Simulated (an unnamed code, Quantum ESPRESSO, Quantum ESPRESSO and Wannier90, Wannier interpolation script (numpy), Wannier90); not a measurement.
# Ir: spin Hall conductivity from Wannier functions

Wanted: a Wannier model of Ir with spin–orbit coupling and its spin Hall conductivity.

Method: PBE, plane waves, spinors with spin–orbit coupling; Wannier interpolation, in Quantum ESPRESSO and Wannier90.

This is a report of a sequence of runs, with most program output left out.

The database entry behind the starting cell differs from later determinations by our own check (0.1 to 0.3 % short, probably kX units), so it need not match the best structure at ambient conditions.

## (1) The structure

It takes space group Fm-3m (No. 225, cubic). The conventional cell has a = 3.831 Å, b = 3.831 Å, c = 3.831 Å, α = 90.00°, β = 90.00°, γ = 90.00°. Nearest to Ir lie 12 Ir at 2.71 Å.

The cell is taken from the Crystallography Open Database. 

## (2) Self-consistent run

A spin Hall current needs spin–orbit coupling here, so the states are spinors from the start. The run fixes the density and the energy scale for the windows of the Wannier step.

Input file scf.in:

```
&control
  calculation = 'scf', prefix = 'w', outdir = './tmp', pseudo_dir = './pseudo'
/
&system
  ibrav = 0, nat = 1, ntyp = 1
  ecutwfc = 58
  occupations = 'smearing', smearing = 'fd', degauss = 0.003675
  nbnd = 29
  noncolin = .true., lspinorb = .true.
/
&electrons
  conv_thr = 1e-09, mixing_beta = 0.4, mixing_mode = 'plain', electron_maxstep = 100
/
CELL_PARAMETERS angstrom
 0.00000000 1.91560000 1.91560000
 1.91560000 0.00000000 1.91560000
 1.91560000 1.91560000 0.00000000
ATOMIC_SPECIES
 Ir 1.0 Ir.upf
ATOMIC_POSITIONS crystal
 Ir 0.00000000 0.00000000 0.00000000
K_POINTS automatic
 9 9 9 0 0 0
```

The run is started by

```bash
OMP_NUM_THREADS=1 mpirun -n 4 pw.x -nk 4 -in scf.in > scf.out
```

The job ended after 9.2 s (4 MPI ranks of Arm Neoverse N1, shared host).

Numbers from this step:

* Fermi energy: 26.15 eV

The run, held to time reversal, converged; its Fermi energy lies at 26.15 eV on this program's zero.

## (3) States along a path

A path that lies mostly off the mesh serves as the test of the interpolation.

Input file bands.in:

```
&control
  calculation = 'bands', prefix = 'w', outdir = './tmp', pseudo_dir = './pseudo', verbosity = 'low'
/
&system
  ibrav = 0, nat = 1, ntyp = 1
  ecutwfc = 58
  occupations = 'smearing', smearing = 'fd', degauss = 0.003675
  nbnd = 29
  noncolin = .true., lspinorb = .true.
/
&electrons
  conv_thr = 1e-09, mixing_beta = 0.4, mixing_mode = 'plain', electron_maxstep = 100, diago_full_acc = .true.
/
CELL_PARAMETERS angstrom
 0.00000000 1.91560000 1.91560000
 1.91560000 0.00000000 1.91560000
 1.91560000 1.91560000 0.00000000
ATOMIC_SPECIES
 Ir 1.0 Ir.upf
ATOMIC_POSITIONS crystal
 Ir 0.00000000 0.00000000 0.00000000
K_POINTS crystal_b
6
 0.00000000 0.00000000 0.00000000 10
 0.50000000 0.00000000 0.50000000 10
 0.62500000 0.25000000 0.62500000 10
 0.37500000 0.37500000 0.75000000 10
 0.00000000 0.00000000 0.00000000 10
 0.50000000 0.50000000 0.50000000 10
```

The run is started by

```bash
OMP_NUM_THREADS=1 mpirun -n 4 pw.x -nk 4 -in bands.in > bands.out
```

Run time: 13 s. Hardware: 4 MPI ranks.

## (4) States on the Wannier mesh

This interface needs every point of a uniform mesh, without symmetry, and many empty states for the outer window.

Input file nscf.in:

```
&control
  calculation = 'nscf', prefix = 'w', outdir = './tmp', pseudo_dir = './pseudo', verbosity = 'low'
/
&system
  ibrav = 0, nat = 1, ntyp = 1
  ecutwfc = 58
  occupations = 'smearing', smearing = 'fd', degauss = 0.003675
  nbnd = 46
  noncolin = .true., lspinorb = .true.
  nosym = .true., noinv = .true.
/
&electrons
  conv_thr = 1e-09, mixing_beta = 0.4, mixing_mode = 'plain', electron_maxstep = 100, diago_full_acc = .true.
/
CELL_PARAMETERS angstrom
 0.00000000 1.91560000 1.91560000
 1.91560000 0.00000000 1.91560000
 1.91560000 1.91560000 0.00000000
ATOMIC_SPECIES
 Ir 1.0 Ir.upf
ATOMIC_POSITIONS crystal
 Ir 0.00000000 0.00000000 0.00000000
K_POINTS crystal
216
 0.0000000000 0.0000000000 0.0000000000 0.00462963
 0.0000000000 0.0000000000 0.1666666667 0.00462963
 0.0000000000 0.0000000000 0.3333333333 0.00462963
 ... (the rest of the uniform mesh)
```

The run is started by

```bash
OMP_NUM_THREADS=1 mpirun -n 4 pw.x -nk 4 -in nscf.in > nscf.out
```

Elapsed: 93 s, on 4 MPI ranks; 6.2 min of CPU time.

## (5) Overlaps, projections and spin matrices

Overlaps between neighbouring points give spreads and the position operator; the spin matrices serve the spin current.

Input file pw2wan.in:

```
&inputpp
  outdir = './tmp', prefix = 'w', seedname = 'w'
  write_mmn = .true., write_amn = .true., write_spn = .true., spn_formatted = .true.
/
```

The run is started by

```bash
OMP_NUM_THREADS=1 mpirun -n 4 pw2wannier90.x -in pw2wan.in > pw2wannier90.out
```

Run time: 24 s. Hardware: 4 MPI ranks; 93 s of CPU time.

## (6) Wannier90

The subspace is chosen for smoothness across the zone with the frozen states kept; with no localisation steps the functions are the projections of the trial orbitals on that subspace.

Input file w.win:

```
num_wann = 18
num_bands = 38
exclude_bands = 1-8
dis_win_max = 69.41
dis_froz_max = 29.15
dis_num_iter = 100
dis_conv_tol = 1e-7
dis_mix_ratio = 0.8
num_iter = 0
conv_tol = 1e-6
conv_window = 4
num_print_cycles = 50
guiding_centres = true
spinors = true
spn_formatted = true
write_u_matrices = true
begin projections
f=0.000000,0.000000,0.000000:s;p;d
end projections
begin unit_cell_cart
ang
 0.00000000 1.91560000 1.91560000
 1.91560000 0.00000000 1.91560000
 1.91560000 1.91560000 0.00000000
end unit_cell_cart
begin atoms_frac
Ir 0.00000000 0.00000000 0.00000000
end atoms_frac
mp_grid = 6 6 6
begin kpoints
 0.0000000000 0.0000000000 0.0000000000
 0.0000000000 0.0000000000 0.1666666667
 0.0000000000 0.0000000000 0.3333333333
 ... (the rest of the uniform mesh)
end kpoints
```

The run is started by

```bash
OMP_NUM_THREADS=1 mpirun -n 4 wannier90.x w > wannier90.out
```

This step gave:

```
gauge-invariant spread : 14.66 Å²
diagonal spread        : 0.003193 Å²
off-diagonal spread    : 10.53 Å²
total spread           : 25.19 Å²
```

## (7) Check of the interpolation

Before any sum the model is held against the path.

Input file w.win:

```
(the same file with)
geninterp = true
```

The run is started by

```bash
OMP_NUM_THREADS=1 postw90.x w > geninterp.out
```

Wannier model against the run's bands. Electronic bands along the path, in eV, zero at the Fermi level; # counts the bands kept:

| point | #3 | #4 | #5 | #6 | #7 | #8 | #9 | #10 |
| --- | --- | --- | --- | --- | --- | --- | --- | --- |
| Γ | -4.28 | -4.28 | -3.45 | -3.45 | -1.06 | -1.06 | -1.06 | -1.06 |
| halfway | -3.40 | -3.40 | -1.87 | -1.87 | -1.68 | -1.68 | -0.10 | -0.10 |
| X | 0.74 | 0.74 | 1.19 | 1.19 | 1.40 | 1.40 | 2.08 | 2.08 |
| halfway | -1.12 | -1.12 | 0.27 | 0.27 | 1.41 | 1.41 | 4.60 | 4.60 |
| U | -3.04 | -3.04 | -0.90 | -0.90 | 0.72 | 0.72 | 6.31 | 6.31 |
| halfway | -4.68 | -4.68 | -1.72 | -1.72 | 0.91 | 0.91 | 6.85 | 6.85 |
| K | -3.04 | -3.04 | -0.90 | -0.90 | 0.72 | 0.72 | 6.31 | 6.31 |
| halfway | -4.05 | -4.05 | -2.47 | -2.47 | -2.15 | -2.15 | 0.96 | 0.96 |
| Γ | -4.28 | -4.28 | -3.45 | -3.45 | -1.06 | -1.06 | -1.06 | -1.06 |
| halfway | -4.02 | -4.02 | -3.00 | -3.00 | -1.19 | -1.19 | -0.64 | -0.64 |
| L | -3.63 | -3.63 | -0.94 | -0.94 | 0.67 | 0.67 | 1.26 | 1.26 |

The same for DFT:

| point | #3 | #4 | #5 | #6 | #7 | #8 | #9 | #10 |
| --- | --- | --- | --- | --- | --- | --- | --- | --- |
| Γ | -4.28 | -4.28 | -3.45 | -3.45 | -1.06 | -1.06 | -1.06 | -1.06 |
| X | 0.74 | 0.74 | 1.19 | 1.19 | 1.40 | 1.40 | 2.08 | 2.08 |
| U | -3.05 | -3.05 | -0.89 | -0.89 | 0.72 | 0.72 | 6.21 | 6.21 |
| K | -3.05 | -3.05 | -0.89 | -0.89 | 0.72 | 0.72 | 6.21 | 6.21 |
| Γ | -4.28 | -4.28 | -3.45 | -3.45 | -1.06 | -1.06 | -1.06 | -1.06 |
| L | -3.63 | -3.63 | -0.94 | -0.94 | 0.67 | 0.67 | 1.26 | 1.26 |

This step gave:

```
miss along the path near the Fermi energy, r.m.s.  : 0.013 eV
miss along the path near the Fermi energy, largest : 0.0951 eV
```

## (8) Interpolation on dense meshes

The spin Berry curvature peaks sharply where spin–orbit coupling splits states near the Fermi energy, so the sum is repeated on finer meshes, and a temperature smooths the occupation step.

A script takes Wannier90's subspace and gauge as they are, with no iterations of its own, and reads the exact spin matrices. Pairs of states closer than 0.02 eV are damped in the spin and orbital sums (the key broadening serves the optics alone). Meshes are rounded to multiples of the Wannier mesh, and the results are averaged over the point group, which imposes its zeros and equalities. The key l_leaves_out drops the listed p shells from the orbital operator. 

Input file berry.in:

```
seed = w
model = wannier90
reduce_mesh = true
fermi_energy = 26.14858
temperature = 300
threads = 4
electrons = 9
meshes = 42 42 42  96 96 96  144 144 144
outer_window = 14.75 69.41
frozen_window = 14.75 29.15
l_leaves_out = 2  # p shells of the metals
broadening = 0.1
```

The run is started by

```bash
python berry.py berry.in
```

The job ended after 62 s (4 threads; peak memory 0.26 GiB).

Counting electrons on the dense mesh moves the Fermi energy by +35 meV from the typed one; the mesh and smearing of the self-consistent run and the miss of the model all enter. All sums of the script use the moved value.

The model follows the run's bands within 1.5 eV of the Fermi energy to 13 meV r.m.s. and 95 meV at worst, inside the 50 and 400 meV that were set as limits.

On the meshes from coarse to fine the spin Hall component z:xy at 300 K reads 283, 283 and 286 (hbar/e) S/cm. The last step changes it by under 1 %, so at the Fermi energy the sum has settled for this model.

T = 300 K, mesh [144, 144, 144]. Spin Hall conductivity, z:xy = x:yz = y:zx against shift of the Fermi energy, zero at the neutral filling:

shift of the Fermi energy (eV), spin Hall conductivity, z:xy = x:yz = y:zx ((hbar/e) S/cm) and a bar from the least value:
```
    -1.50       -516 ##
    -1.35       -618 #
    -1.20       -705 
    -1.05       -533 ##
    -0.95       -426 ###
    -0.80       -329 ####
    -0.65       -242 #####
    -0.50       -149 ######
    -0.35        -44 #######
    -0.20         79 #########
    -0.05        228 ##########
     0.00        286 ###########
     0.05        345 ############
     0.20        546 ##############
     0.35        756 ################
     0.50        975 ###################
     0.65       1256 ######################
     0.80       1723 ###########################
     0.95       1974 ##############################
     1.05       1971 ##############################
     1.20       1858 #############################
     1.35       1667 ###########################
     1.50       1484 #########################
```

Lorentzian half width 0.1 eV; sound only where both levels lie in the frozen window. Interband conductivity, Re xx = Re yy = Re zz against photon energy:

| photon energy (eV) | interband conductivity, Re xx = Re yy = Re zz (S/cm) |
| --- | --- |
| 0.000 | 1064 |
| 0.200 | 1464 |
| 0.400 | 1879 |
| 0.600 | 3175 |
| 0.800 | 5478 |
| 1.000 | 7287 |
| 1.200 | 8007 |
| 1.400 | 8667 |
| 1.600 | 8861 |
| 1.800 | 9133 |
| 2.000 | 9162 |
| 2.200 | 9045 |
| 2.400 | 8932 |
| 2.600 | 8206 |
| 2.800 | 7558 |
| 3.000 | 7396 |
| 3.200 | 7189 |
| 3.400 | 6780 |
| 3.600 | 6417 |
| 3.800 | 6306 |
| 4.000 | 6957 |
| 4.200 | 8093 |
| 4.400 | 8176 |
| 4.600 | 7511 |
| 4.800 | 6708 |
| 5.000 | 5601 |
| 5.200 | 4244 |
| 5.400 | 3628 |
| 5.600 | 3396 |
| 5.800 | 3325 |
| 6.000 | 3342 |

## (9) Spin Hall conductivity by postw90

postw90 gives one component by its own formula, as a check of size and sign.

Input file w.win:

```
(the same file with)
berry = true
berry_task = shc
shc_method = qiao
berry_kmesh = 42 42 42
shc_alpha = 1
shc_beta = 2
shc_gamma = 3
kubo_adpt_smr = false
kubo_smr_fixed_en_width = 0.02
fermi_energy_min = 25.1486
fermi_energy_max = 27.1486
fermi_energy_step = 0.1
```

The run is started by

```bash
OMP_NUM_THREADS=1 mpirun -n 4 postw90.x w > shc.out
```

T = 0 K, mesh [42, 42, 42]. Spin Hall conductivity, z:xy against shift of the Fermi energy, zero at the Fermi energy typed for the model:

| shift of the Fermi energy (eV) | spin Hall conductivity, z:xy ((hbar/e) S/cm) |
| --- | --- |
| -1.000 | -527 |
| -0.900 | -421 |
| -0.800 | -323 |
| -0.700 | -252 |
| -0.600 | -280 |
| -0.500 | -187 |
| -0.400 | -74.4 |
| -0.300 | -14.1 |
| -0.200 | 38.4 |
| -0.100 | 75.7 |
| 0.000 | 290 |
| 0.100 | 374 |
| 0.200 | 465 |
| 0.300 | 611 |
| 0.400 | 818 |
| 0.500 | 876 |
| 0.600 | 1027 |
| 0.700 | 1232 |
| 0.800 | 1564 |
| 0.900 | 1839 |
| 1.000 | 1826 |

The scan is centred on the Fermi energy typed for the model. At zero temperature and on this coarse mesh it is a rough check: at zero shift it gives 290, and the dense sum at 300 K gave 286 for this component, at a Fermi energy moved by +35 meV.

## (10) A check by hand

The volume an atom is 14.06 Å³, and its cube root, d = 2.41 Å, serves as a length scale. One conductance quantum over that length gives (e²/h)/d = 3.874×10⁻⁵ S / 2.41×10⁻⁸ cm = 1607 S/cm. The computed 286 (ħ/e) × S/cm is 0.18 of that. For a sample with a resistivity of 50 μΩ cm (σ = 2×10⁴ S/cm, a value assumed for the example) the spin Hall angle, θ = (2e/ħ) σ_s/σ, would be 2 × 286/20000 = 2.9 %; authors who leave out the factor 2 quote half of that.

## (11) Results

- spin Hall conductivity z:xy (spin:current,field) at 300 K: 286 (hbar/e) S/cm
- Wannier functions: 18, miss along the path 13 meV r.m.s. near the Fermi energy

The spin Hall conductivity z:xy is 286 (hbar/e) S/cm. Along the transition series the intrinsic spin Hall conductivity tends to be negative up to about seven s and d electrons an atom and positive beyond, following the sign of L·S. This crystal has 9, and its sign follows the trend. Only the intrinsic part is computed; wherever there are carriers, scattering adds side-jump and skew parts of either sign.

[Logs and program files are shortened in this print: banners, set-up blocks, solver, clock and traceback lines can be left out without a mark of their own.]

[Logs are printed without paths, hosts, clocks, repeated set-up lines and the standing remarks that a program may print on its own settings, such as how far it seeks lower states.]

[Hosts, paths, dates, database ids (printed as entryN), source tags and the programs' standing remarks are cut or masked in the printed files.]

[Where a cell is said to come from a database of computed structures, the database is the Materials Project.]

[Lattice constants of own cells that a recipe calls measured were typed without a cited source.]

[This study's Quantum ESPRESSO runs used version 7.5.]
